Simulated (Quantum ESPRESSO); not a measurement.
## CrPbO3: energy over the lowest, ferro + against volume, fitted and tested on a withheld row

System: CrPbO3, 1 Cr, 1 Pb and 3 O in the cell, space group Pm-3m. From the study “CrPbO3: magnetism against volume”.

Method: PBE with U = 3.5 eV on Cr d; plane waves with GBRV 1.5 PBE potentials (Quantum ESPRESSO 7.5). Settings shared by all rows: cutoff 544.23 eV, fermi-dirac occupations, smearing width 0.05 eV.

Computed values, one withheld:

| volume (factor) | energy over the lowest, ferro + (meV an atom) |
| --- | --- |
| 0.92 | 0.0 |
| 0.96 | 7.9 |
| 1 | 32.8 |
| 1.04 | ? |
| 1.08 | 118.1 |

Q: What energy over the lowest, ferro + should the row at volume = 1.04 factor hold? Fit a suitable law to the other rows.

**Law.** Energy against volume follows the Birch–Murnaghan form, which is a polynomial in the Eulerian strain: second order (which fixes B′ at 4), a parabola in t = (V/1)^(−2/3) − 1. In symbols, E = c0 + c1 t + c2 t², with energy over the lowest, ferro + in meV an atom.

**Fit.** Least squares on 4 rows gives c0 = 32.596, c1 = -1179.06 and c2 = 10623.6.

| volume (factor) | t | computed | fit | computed − fit |
| --- | --- | --- | --- | --- |
| 0.92 | 0.057162 | 0.0 | -0.09 | 0.09 |
| 0.96 | 0.027588 | 7.9 | 8.15 | -0.25 |
| 1 | 0 | 32.8 | 32.60 | 0.20 |
| 1.08 | -0.050013 | 118.1 | 118.14 | -0.04 |

The slope vanishes at t = 0.05549, so the minimum lies at V = 1 × (1 + t)^(−3/2) = 0.9222. That is the minimum of this magnetic state alone.

**Prediction.** At volume = 1.04 factor, t = -0.025808, so the law predicts 70.10 meV an atom. The computed value is 70.5 meV an atom, 0.40 above the prediction. The row lies between fitted rows, so this is an interpolation.

Measured cost of this study's runs, whether or not they are used above (Quantum ESPRESSO's pw.x, SCF, CrPbO3, cutoff 544.2 eV), all on 2 MPI ranks of Intel Xeon 6975P-C (Granite Rapids), shared host:

| level | atoms | k-mesh | runs | wall time |
| --- | --- | --- | --- | --- |
| PBE+U, spin-polarised | 5 | 6×6×6 | 5 | 20 to 24 s each |
| PBE+U, spin-polarised | 10 | 6×6×3 | 5 | 1.8 to 2.2 min each |
| PBE+U | 5 | 6×6×6 | 5 | 11 to 13 s each |

[Hosts, paths, dates, database ids (printed as entryN), source tags and the programs' standing remarks are cut or masked in the printed files.]

[Where a cell is said to come from a database of computed structures, the database is the Materials Project.]
